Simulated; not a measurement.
# The gap of TlGaSe2 (I4/mcm): a ladder of methods and an error budget

The study climbs from cheap functionals to G0W0 on TlGaSe2 (I4/mcm) and then asks what each convergence step is worth.

Program: an electronic-structure code. Level of theory: density functionals, hybrids, G0W0, plane waves, PAW. Results are calculated unless marked as measured.

## 1. Set-up

The structure is tetragonal, space group I4/mcm (No. 140). The conventional cell has a = 8.053 Å, b = 8.053 Å, c = 6.417 Å, α = 90.00°, β = 90.00°, γ = 90.00°. Nearest to Tl lie 2 Tl at 3.21 Å and 8 Se at 3.44 Å. Ga has 4 Se at 2.40 Å nearest. Nearest to Se lie 2 Ga at 2.40 Å and 4 Tl at 3.44 Å. Farther neighbours and most contacts between anions are not listed.

The cell and positions come from the Crystallography Open Database and are kept as given unless a step says otherwise. Spin-orbit coupling is left out unless a step names it. The default PAW set here is soft_2. Its files were made with PBE.

## 2. PBE bands

The cheap functional maps the bands first; the places of the edges decide which points the dearer methods must see.

This step: DFT, PBE, plane waves, PAW.

input.yaml

```yaml
crystal:
  lattice:
    - [-4.0265, 4.0265, 3.2085]
    - [4.0265, -4.0265, 3.2085]
    - [4.0265, 4.0265, -3.2085]
  atoms:
    - { symbol: Tl, position: [0.25, 0.25, 0.0] }
    - { symbol: Tl, position: [0.75, 0.75, 0.0] }
    - { symbol: Ga, position: [0.75, 0.25, 0.5] }
    - { symbol: Ga, position: [0.25, 0.75, 0.5] }
    - { symbol: Se, position: [0.657, 0.157, 0.814] }
    - { symbol: Se, position: [0.157, 0.343, 0.5] }
    - { symbol: Se, position: [0.343, 0.843, 0.186] }
    - { symbol: Se, position: [0.843, 0.657, 0.5] }
kpoints:
  mp_grid: { grid: [6, 6, 6] }
  band_path:
    path:
      - [[0.0, 0.0, 0.0], [7.057203904946e-18, -7.057203904946e-18, 0.5], [-0.5, 0.5, 0.5], [0.0, 0.0, 0.0], [0.4087408454689, 0.4087408454689, -0.4087408454689]]
      - [[-0.4087408454689, 0.5912591545311, 0.4087408454689], [-0.5, 0.5, 0.5]]
      - [[7.057203904946e-18, -7.057203904946e-18, 0.5], [0.25, 0.25, 0.25], [4.844601671377e-18, 0.5, -4.844601671377e-18], [0.0, 0.0, 0.0]]
    npoints: 10
hamiltonian:
  xc: pbe
scf:
  occupations: { method: fermi_dirac, width: 0.02 }
  n_extra_bands: 6
output:
  forces: true
  stress: true
  eigenvalues: true
  write_density: true
  write_potential: true
  elf: true
  volumetric_format: npy
```

Run with:

```
> dft run input.yaml --threads 3 --pin off --max-ram 64512MiB --backend cuda --events-out ev --progress --plain --runs-dir out --devices 1 --max-vram 24GiB  # rebuilt from the run's record
```

Numbers of over 12 decimals in the logs are rounded to 6 here.

What it wrote:

```text
scf.n_extra_bands = 6 over 58 filled bands (N_el = 116.0): the run solves 64 bands
GPUs: using 1 of 1 available (devices: 1).
Engine: dft, x86_64-unknown-linux-gnu
Pseudopotentials: kind: paw
Pseudopotential: Tl, paw, valence charge 13, recommended cutoff 420 eV (normal), Tl.paw
Pseudopotential: Ga, paw, valence charge 13, recommended cutoff 420 eV (normal), Ga.paw
Pseudopotential: Se, paw, valence charge 16, recommended cutoff 420 eV (normal), Se.paw
Functional definition: PBE
  parameter kappa = 0.804
  parameter beta = 0.066725
  exchange = pbe_x(kappa = kappa, mu = beta*pi^2/3)
  correlation = pbe_c(beta = beta)
device memory: the entry about to start is reckoned to put 4.7 GiB on a device that reports 78.6 GiB free (of which the cap on the GPU budget leaves the run 24.0 GiB)
GPU FFT provider: cuFFT
GPU libraries: cuBLAS 13.8.2, cuFFT 12.4.0, cuSOLVER 12.3.4
Crystal: 8 atoms, lattice volume = 208.074 Å³
Basis set: ecut = 420 eV, 4047 PW (Γ), exchange–correlation on 90×90×90 points (8 copies of the dense FFT grid, shifted against one another)
Bands: 64, of which v1, the nominal top of the filled ones, is band 58 counted from 1 (57 counted from 0)
Symmetry: 16 space group operations
Space group: I4/mcm (ITA 140), of the structure as read, at distance tolerance 5.9e-5 Å
k-points: 30 of 216
Non-local potential: Tl, projectors of the file, l = 0: 2, l = 1: 2, l = 2: 2, l = 3: 1
Non-local potential: Ga, projectors of the file, l = 0: 2, l = 1: 2, l = 2: 3, l = 3: 1
Non-local potential: Se, projectors of the file, l = 0: 2, l = 1: 2, l = 2: 3, l = 3: 1
PAW form: soft (Blöchl's): semilocal exchange-correlation on the pseudo side does not see the compensation charge
PAW one-centre angular grid: Tl, 590 points (default); XC on 64 Gauss nodes
PAW one-centre angular grid: Ga, 590 points (default); XC on 64 Gauss nodes
PAW one-centre angular grid: Se, 590 points (default); XC on 64 Gauss nodes
Initial density: superposition of atomic densities (neutral atoms: chi_scale 0, normalization atom), corrected by the library's trained network
Initial wavefunctions: pseudopotential atomic-orbital guess
GPU buffer pool allocated for 91125 grid points (all kernels)
GPU transforms: local potential and band sums: pruned to the plane-wave sphere, on 45×45×45
Functional: x = pbe(κ = 0.804, μ = 0.219515), c = pbe(β = 0.066725)
SCF iter   1: F=—  HF=-52335.019228 eV  |F-HF|=—  |Δ(HF+E_count)|=         —  Δρ=7.49e-4  dr2=7.17e-4  ethr=1.77e-3  ⟨swp⟩=6.0  Hψ=7852  notcnv=0
preconditioner: auto → Resta (q_TF=auto, 2.475 Å⁻¹)  ε∞=4.4  [insulator: Δε(μ)=0.475 eV  Ē_g=12.220 eV  σ=0.020 eV  W_gap=1.00  n_scr=54 (ndim 8)  ℏωp=22.4 eV  f_vac=0.020  D(μ)=0.00/eV (n_scr^D=0)  ε∞_Penn≈4.4]
SCF iter   2: F=—  HF=-52335.019622 eV  |F-HF|=—  |Δ(HF+E_count)|=   3.94e-4  Δρ=4.42e-4  dr2=2.42e-4  ethr=6.18e-7  ⟨swp⟩=2.0  Hψ=4135  notcnv=0
SCF iter   3: F=—  HF=-52335.020086 eV  |F-HF|=—  |Δ(HF+E_count)|=   4.63e-4  Δρ=2.21e-4  dr2=7.65e-5  ethr=2.09e-7  ⟨swp⟩=2.0  Hψ=3630  notcnv=0
SCF iter   4: F=—  HF=-52335.020261 eV  |F-HF|=—  |Δ(HF+E_count)|=   1.76e-4  Δρ=3.81e-5  dr2=2.93e-6  ethr=6.59e-8  ⟨swp⟩=2.0  Hψ=2730  notcnv=0
SCF iter   5: F=—  HF=-52335.020260 eV  |F-HF|=—  |Δ(HF+E_count)|=   9.54e-7  Δρ=1.54e-5  dr2=4.90e-7  ethr=2.52e-9  ⟨swp⟩=2.0  Hψ=3630  notcnv=0
SCF iter   6: F=—  HF=-52335.020260 eV  |F-HF|=—  |Δ(HF+E_count)|=   3.51e-7  Δρ=8.79e-6  dr2=1.32e-7  ethr=8.62e-11  ⟨swp⟩=11.1  Hψ=17845  notcnv=0
SCF iter   7: F=-52335.020260 eV  HF=-52335.020260 eV  |F-HF|=5.11e-9  |Δ(HF+E_count)|=   5.97e-8  Δρ=2.33e-6  dr2=1.36e-8  ethr=8.62e-11  ⟨swp⟩=8.0  Hψ=15210  notcnv=0
SCF 1 converged in 7 iterations: F = -52335.020260 eV  dr2 = 1.36e-8
[...]
device memory: the entry about to start is reckoned to put 11.7 GiB on a device that reports 76.5 GiB free (of which the cap on the GPU budget leaves the run 24.0 GiB)
NSCF: frozen V_eff on 83 k-points, pencils in batches of 32, up to order 284
SCF converged after 7 iterations
Free energy (F): -52335.020260 eV
Harris-Foulkes:  -52335.020260 eV  (|F-HF|=5.11e-9)
Internal energy: -52335.020260 eV  (E = F + TS)
E sigma→0 (E₀):  -52335.020260 eV
Entropy (-TS):   -0.000000 eV (-0.000 meV/atom)
Fermi energy:    7.841893 eV
--- Per-component energies (eV) ---
  E_band       = -1683.564723
  E_kinetic    = 1372.734240
  E_local      = -16522.675259  (includes V_loc(G=0)·N_el)
  E_nonlocal   = -895.652348
  E_hartree    = 7823.848753
  E_xc         = -1018.562009
  E_vxc        = -795.133236  (∫ρ·V_xc dr)
  E_paw        = -31950.153674  (= ΣΔE_a)
  E_vpaw       = -490.537669  (= ΣTr[D̂ρ^β])
  E_aug_tail   = -0.002532  (compensation charges beyond the density's cutoff)
  E_ewald      = -11144.557432
  E_smearing   = -0.000000  (= −TS)
  E_closure    = -0.000000  (closes the sum)
  Σ components = -52335.020260   (vs F -52335.020260, Δ=0.00e0)
--- Forces (eV/Å), atoms counted from 1 ---
  atom   1  Tl     0.00000000     0.00000000     0.00000000
  atom   2  Tl    -0.00000000     0.00000000     0.00000000
  atom   3  Ga     0.00000000     0.00000000     0.00000000
  atom   4  Ga     0.00000000     0.00000000     0.00000000
  atom   5  Se     0.55882995     0.55882995     0.00000000
  atom   6  Se    -0.55882995     0.55882995    -0.00000000
  atom   7  Se    -0.55882995    -0.55882995     0.00000000
  atom   8  Se     0.55882995    -0.55882995     0.00000000
  max |Σ_I F_I| component: 3.47e-18 eV/Å
--- Stress (GPa, compression-positive) ---
        3.408174       0.000000       0.000000
        0.000000       3.408174      -0.000000
        0.000000       0.000000       4.131044
  P = ⅓ Tr σ = 3.6491 GPa (36.491 kbar)
--- Band table (eV; the first three rows and the last of 30) ---
  k-point 0: bands = [... 54 lower, 6.5347, 6.5528, 6.7496, 6.7496, 10.3116, 10.5684, 10.9935, 10.9935, ... 2 higher]
  k-point 1: bands = [... 54 lower, 6.1379, 6.4887, 6.8646, 6.9952, 9.9552, 9.9705, 10.8197, 11.3243, ... 2 higher]
  k-point 2: bands = [... 54 lower, 6.2650, 6.2674, 6.8599, 7.0848, 9.2362, 9.6860, 10.0319, 11.2622, ... 2 higher]
  k-point 29: bands = [... 54 lower, 6.0069, 6.0069, 6.9965, 7.6060, 8.0713, 10.4864, 10.9603, 10.9603, ... 2 higher]
```

Run time: 10 s. Hardware: 1 × NVIDIA H100 80GB HBM3 (shared by 3 runs) with 3 threads of AMD EPYC 7R13 (Zen 3), shared host; peak memory 1.1 GiB.

This step gave:

```
pressure             : 3.649 GPa
filled bands         : 58
gap                  : 0.4652 eV
valence top at       : k = (-0.454, 0.546, 0.454)
conduction bottom at : M
least direct gap     : 0.4652 eV
```

The gap is direct, at (-0.500, 0.500, 0.500).

The electronic bands at the labelled points (eV, zero at the top of the highest nominally filled band):

| point | band 55 | band 56 | band 57 | band 58 | band 59 | band 60 | band 61 | band 62 |
| --- | --- | --- | --- | --- | --- | --- | --- | --- |
| Γ | -1.07 | -1.05 | -0.86 | -0.86 | 2.71 | 2.96 | 3.39 | 3.39 |
| halfway | -1.55 | -1.21 | -0.71 | -0.54 | 2.01 | 2.15 | 2.79 | 4.07 |
| X | -1.59 | -0.88 | -0.82 | -0.64 | 1.19 | 2.01 | 2.10 | 3.22 |
| halfway | -1.53 | -1.30 | -0.86 | -0.41 | 0.79 | 2.25 | 2.78 | 3.50 |
| M | -1.60 | -1.60 | -0.61 | 0.00 | 0.47 | 2.88 | 3.35 | 3.35 |
| halfway | -1.54 | -1.33 | -1.20 | -0.50 | 1.51 | 2.31 | 2.67 | 3.67 |
| Γ | -1.07 | -1.05 | -0.86 | -0.86 | 2.71 | 2.96 | 3.39 | 3.39 |
| halfway | -1.09 | -1.09 | -0.92 | -0.43 | 2.37 | 2.97 | 2.97 | 3.70 |
| Z | -1.48 | -1.48 | -0.65 | 0.00 | 0.96 | 2.63 | 2.63 | 3.11 |
| jump to Z0 | -1.48 | -1.48 | -0.65 | 0.00 | 0.96 | 2.63 | 2.63 | 3.11 |
| halfway | -1.58 | -1.58 | -0.62 | 0.00 | 0.59 | 2.94 | 3.04 | 3.04 |
| M | -1.60 | -1.60 | -0.61 | 0.00 | 0.47 | 2.88 | 3.35 | 3.35 |
| jump to X | -1.59 | -0.88 | -0.82 | -0.64 | 1.19 | 2.01 | 2.10 | 3.22 |
| halfway | -1.51 | -1.23 | -0.70 | -0.57 | 1.39 | 2.37 | 2.83 | 3.68 |
| P | -1.27 | -1.27 | -0.86 | -0.86 | 2.18 | 2.18 | 4.07 | 4.07 |
| halfway | -1.30 | -1.30 | -0.88 | -0.88 | 2.27 | 2.27 | 3.97 | 3.97 |
| N | -1.08 | -1.08 | -0.87 | -0.87 | 2.32 | 2.32 | 3.68 | 3.68 |
| halfway | -1.24 | -1.08 | -1.06 | -0.67 | 2.49 | 2.87 | 3.11 | 3.50 |
| Γ | -1.07 | -1.05 | -0.86 | -0.86 | 2.71 | 2.96 | 3.39 | 3.39 |

Valence density in the ac plane of the conventional cell at fractional y = 0.000, with atoms of Tl and Ga within 0.2 Å of it. It is the smooth field of the valence electrons, not physical close to the nuclei.

Ten steps, logarithmic in the rise over the least value, from '_' (0 e/Å³) to '@' (36 e/Å³), each cell a mean:
```
______________________________________________
::..______________..........______________..::
==--::____________..::==--....__________..--==
**++--..__________::++%%##--..__________::==++
**++--..__________::**@@%%==..__________::==**
++==::..__________..==**++::..__________..--++
--::..____________....::::..____________..::--
....________________________________________..
______________________________________________
______________________________________________
::..______________..........______________..::
==--::____________..::==--....__________..--==
**++--..__________::++%%##--..__________::==++
**++--..__________::**@@%%==..__________::==**
++==::..__________..==**++::..__________..--++
--::..____________....::::..____________..::--
....________________________________________..
______________________________________________
```
Columns run along a (8.1 Å), rows up along c (6.4 Å), edges of the conventional cell, whose origin can differ from the input's. Atoms in or near the plane, at fractional coordinates: Tl at (0.00, 0.75), Tl at (0.00, 0.25), Ga at (0.50, 0.25), Ga at (0.50, 0.75).

Electrostatic potential energy in the ac plane of the conventional cell at fractional y = 0.000, with atoms of Tl and Ga within 0.2 Å of it. With pseudopotentials it is smooth inside the atoms' cores, unlike the true potential.

Values in eV, 10 rows by 16 columns, each cell a mean:
```
  1   6  10  11  11   9   8   5   5   7   9  10  11  11   8   2
-33 -17   6  11  11   9   0 -12 -13  -6   7  11  11   8  -7 -31
-35 -30   2  10  11   8  -7 -15 -15 -12   5  11  11   7 -19 -36
-25  -9   7  11  11   9   3  -8 -10  -1   8  11  11   9  -2 -22
  5   8  10  11  10   9   8   8   7   8   8  10  11  11   9   6
  1   6  10  11  11   9   8   5   5   7   9  10  11  11   8   2
-33 -17   6  11  11   9   0 -12 -13  -6   7  11  11   8  -7 -31
-35 -30   2  10  11   8  -7 -15 -15 -12   5  11  11   7 -19 -36
-25  -9   7  11  11   9   3  -8 -10  -1   8  11  11   9  -2 -22
  5   8  10  11  10   9   8   8   7   8   8  10  11  11   9   6
```
Columns run along a (8.1 Å; values clipped at the 3rd and 97th percentile), rows up along c (6.4 Å), edges of the conventional cell, whose origin can differ from the input's. Atoms in or near the plane, at fractional coordinates: Tl at (0.00, 0.75), Tl at (0.00, 0.25), Ga at (0.50, 0.25), Ga at (0.50, 0.75).

## 3. LDA

A second semilocal functional shows how much of the gap hangs on that choice alone.

This step: DFT, LDA, plane waves, PAW.

input.yaml

```yaml
crystal:
  lattice:
    - [-4.0265, 4.0265, 3.2085]
    - [4.0265, -4.0265, 3.2085]
    - [4.0265, 4.0265, -3.2085]
  atoms:
    - { symbol: Tl, position: [0.25, 0.25, 0.0] }
    - { symbol: Tl, position: [0.75, 0.75, 0.0] }
    - { symbol: Ga, position: [0.75, 0.25, 0.5] }
    - { symbol: Ga, position: [0.25, 0.75, 0.5] }
    - { symbol: Se, position: [0.657, 0.157, 0.814] }
    - { symbol: Se, position: [0.157, 0.343, 0.5] }
    - { symbol: Se, position: [0.343, 0.843, 0.186] }
    - { symbol: Se, position: [0.843, 0.657, 0.5] }
kpoints:
  mp_grid: { grid: [6, 6, 6] }
  band_path:
    path:
      - [0.0, 0.0, 0.0]
      - [0.0, 0.0, 0.5]
      - [-0.5, 0.5, 0.5]
      - [0.4087408455, 0.4087408455, -0.4087408455]
      - [-0.4087408455, 0.5912591545, 0.4087408455]
      - [0.25, 0.25, 0.25]
      - [0.0, 0.5, 0.0]
      - [-0.4543704227, 0.5456295773, 0.4543704227]
    npoints: 1
hamiltonian:
  xc: lda
scf:
  occupations: { method: fixed }
  n_extra_bands: 6
output:
  forces: true
  stress: true
  eigenvalues: true
```

What it wrote:

```text
[...]
GPUs: using 1 of 1 available (devices: 1).
[...]
GPU FFT provider: cuFFT
GPU libraries: cuBLAS 13.8.2, cuFFT 12.4.0, cuSOLVER 12.3.4
Crystal: 8 atoms, lattice volume = 208.074 Å³
Basis set: ecut = 420 eV, 4047 PW (Γ)
Bands: 64, of which v1, the nominal top of the filled ones, is band 58 counted from 1 (57 counted from 0)
Symmetry: 16 space group operations
[...]
k-point 0: bands = [... 54 lower, 6.2299, 6.2343, 6.4189, 6.4189, 9.9009, 10.0826, 10.5631, 10.5631, ... 2 higher]
  k-point 1: bands = [... 54 lower, 5.8120, 6.1694, 6.5354, 6.6836, 9.4694, 9.5567, 10.3867, 10.8957, ... 2 higher]
  k-point 2: bands = [... 54 lower, 5.9332, 5.9426, 6.5202, 6.7761, 8.8110, 9.1866, 9.5871, 10.7955, ... 2 higher]
  k-point 29: bands = [... 54 lower, 5.6851, 5.6851, 6.6940, 7.2691, 7.6019, 10.0521, 10.4963, 10.4963, ... 2 higher]
[key lines of the parts left out:]
SCF converged after 7 iterations
Free energy (F): -51244.170169 eV
Fermi energy:    7.269095 eV
P = ⅓ Tr σ = -1.1587 GPa (-11.587 kbar)
```

Run time: 17 s. Hardware: 1 × NVIDIA H100 80GB HBM3 (shared by 3 runs) with 3 threads; peak memory 0.99 GiB; 19 s of CPU time.

Numbers from this step:

```
pressure             : -1.159 GPa
gap                  : 0.3328 eV
valence top at       : M
conduction bottom at : M
least direct gap     : 0.3328 eV
```

The gap stands −0.13 eV against PBE.

## 4. PBE+SOC

Spin-orbit coupling can split or shift the edges; a non-collinear run measures by how much.

This step: DFT, PBE with spin-orbit coupling, plane waves, PAW.

Edit input.yaml of step 3 so:

```diff
@@ -28,6 +28,9 @@
 hamiltonian:
-  xc: lda
+  xc: pbe
 scf:
-  occupations: { method: fixed }
-  n_extra_bands: 6
+  occupations: { method: fermi_dirac, width: 0.02 }
+  n_extra_bands: 12
+magnetization:
+  noncollinear: true
+  spin_orbit: true
 output:
```

What it wrote:

```text
[...]
GPUs: using 1 of 1 available (devices: 1).
[...]
non-collinear run that drives no moment, with spin-orbit: no starting moment large enough to seed its density (crystal.atoms[].spin), no starting occupations that ask for one, no magnetisation constraint and no magnetic field, so the semilocal B_xc is pinned to zero
[...]
k-point 0: bands = [... 112 lower, 6.7497, 6.7497, 6.8642, 6.8642, 10.0661, 10.0661, 10.5589, 10.5589, ... 8 higher]
  k-point 1: bands = [... 112 lower, 6.8553, 6.8553, 7.0441, 7.0441, 9.7297, 9.7297, 9.8826, 9.8826, ... 8 higher]
  k-point 2: bands = [... 112 lower, 6.8424, 6.8424, 7.1118, 7.1118, 9.0046, 9.0046, 9.5968, 9.5968, ... 8 higher]
  k-point 29: bands = [... 112 lower, 6.9839, 6.9839, 7.6077, 7.6077, 7.8886, 7.8886, 10.4764, 10.4764, ... 8 higher]
[key lines of the parts left out:]
SCF converged after 11 iterations
Magnetization: |M| = 0.0000 μB,  M = (+0.0000, +0.0000, +0.0000) μB
Free energy (F): -52407.217274 eV
Fermi energy:    7.751995 eV
P = ⅓ Tr σ = 3.5351 GPa (35.351 kbar)
```

Run time: 7 s. Hardware: 1 × NVIDIA H100 80GB HBM3 (shared by 3 runs) with 3 threads; peak memory 1.3 GiB; 11 s of CPU time.

Numbers from this step:

- pressure: 3.535 GPa
- gap: 0.2802 eV
- valence top at: k = (-0.454, 0.546, 0.454)
- conduction bottom at: M
- least direct gap: 0.2810 eV

The gap stands −0.18 eV against PBE.

## 5. r2SCAN

r2SCAN sits between gradient functionals and hybrids in what it does to gaps, at little more than semilocal cost.

This step: DFT, r2SCAN, plane waves, PAW.

Edit input.yaml of step 4 so:

```diff
@@ -28,9 +28,6 @@
 hamiltonian:
-  xc: pbe
+  xc: r2scan
 scf:
-  occupations: { method: fermi_dirac, width: 0.02 }
-  n_extra_bands: 12
-magnetization:
-  noncollinear: true
-  spin_orbit: true
+  occupations: { method: fixed }
+  n_extra_bands: 6
 output:
```

What it wrote:

```text
[...]
GPUs: using 1 of 1 available (devices: 1).
[...]
GPU FFT provider: cuFFT
GPU libraries: cuBLAS 13.8.2, cuFFT 12.4.0, cuSOLVER 12.3.4
Crystal: 8 atoms, lattice volume = 208.074 Å³
Basis set: ecut = 500 eV, 5271 PW (Γ), exchange–correlation on 192×192×192 points (64 copies of the dense FFT grid, shifted against one another)
[...]
k-point 0: bands = [... 54 lower, 6.2137, 6.2384, 6.4680, 6.4680, 10.3273, 10.7509, 11.0956, 11.0956, ... 2 higher]
  k-point 1: bands = [... 54 lower, 5.8342, 6.1730, 6.5803, 6.6954, 9.9869, 10.1178, 10.9242, 11.4338, ... 2 higher]
  k-point 2: bands = [... 54 lower, 5.9520, 5.9826, 6.5799, 6.7841, 9.2581, 9.8784, 10.1191, 11.4066, ... 2 higher]
  k-point 29: bands = [... 54 lower, 5.6778, 5.6778, 6.6901, 7.3360, 8.1506, 10.5610, 11.1465, 11.1465, ... 2 higher]
[key lines of the parts left out:]
SCF converged after 8 iterations
Free energy (F): -52415.620236 eV
Fermi energy:    7.336023 eV
P = ⅓ Tr σ = 2.0039 GPa (20.039 kbar)
```

Elapsed: 5.1 s, on 1 × NVIDIA H100 80GB HBM3 (shared by 3 runs) with 3 threads; peak memory 1.3 GiB.

Numbers from this step:

- pressure: 2.004 GPa
- gap: 0.8146 eV
- valence top at: M
- conduction bottom at: M
- least direct gap: 0.8146 eV

The gap stands +0.35 eV against PBE.

## 6. HSE06

The screened hybrid is the usual rung above semilocal functionals: a quarter of exact exchange, cut off beyond a few ångström.

This step: DFT, HSE06, plane waves, PAW.

Edit input.yaml of step 5 so:

```diff
@@ -15,3 +15,3 @@
 kpoints:
-  mp_grid: { grid: [6, 6, 6] }
+  mp_grid: { grid: [4, 4, 4] }
   band_path:
@@ -28,3 +28,3 @@
 hamiltonian:
-  xc: r2scan
+  xc: hse06
 scf:
@@ -36 +36,5 @@
   eigenvalues: true
+  write_density: true
+  write_potential: true
+  elf: true
+  volumetric_format: npy
```

What it wrote:

```text
[...]
--- Band table (eV; the first three rows and the last of 13) ---
  k-point 0: bands = [... 54 lower, 5.8656, 5.9951, 6.1701, 6.1701, 10.5005, 10.9909, 11.2490, 11.2490, ... 2 higher]
  k-point 1: bands = [... 54 lower, 5.3999, 5.8316, 6.3467, 6.4861, 9.7430, 10.0408, 10.7977, 11.9944, ... 2 higher]
  k-point 2: bands = [... 54 lower, 5.4364, 6.0898, 6.2767, 6.4152, 8.8865, 9.8746, 10.0351, 11.0888, ... 2 higher]
  k-point 12: bands = [... 54 lower, 5.3409, 5.3409, 6.3897, 7.1688, 8.1545, 10.9355, 11.2482, 11.2482, ... 2 higher]
[key lines of the parts left out:]
Free energy (F): -52349.313024 eV
Fermi energy:    7.168750 eV
P = ⅓ Tr σ = 2.2931 GPa (22.931 kbar)
```

Wall time 71 s (1 × NVIDIA H100 80GB HBM3 (shared by 3 runs) with 3 threads); peak memory 4.2 GiB.

Numbers from this step:

| Property | Result |
| --- | --- |
| gap | 0.9846 eV |
| valence top at | Z |
| conduction bottom at | M |
| least direct gap | 0.9857 eV |

The gap stands +0.52 eV against PBE, and the valence top moves to (0.409, 0.409, -0.409).

(Part 1 of 3 ends here.)

[Paths, hosts, dates, memory and timing lines, banners, echoed tables and standing remarks are left out of the program output.]

[Logs are printed without paths, hosts, clocks, repeated set-up lines and the standing remarks that a program may print on its own settings, such as how far it seeks lower states.]

[Runs of the session that timed out or met a known fault of the program may be left out.]

[Cells called generated may have been cut or substituted from an entry of the Crystallography Open Database or the Materials Project.]

[Hosts, paths, dates, database ids (printed as entryN), source tags and the programs' standing remarks are cut or masked in the printed files.]
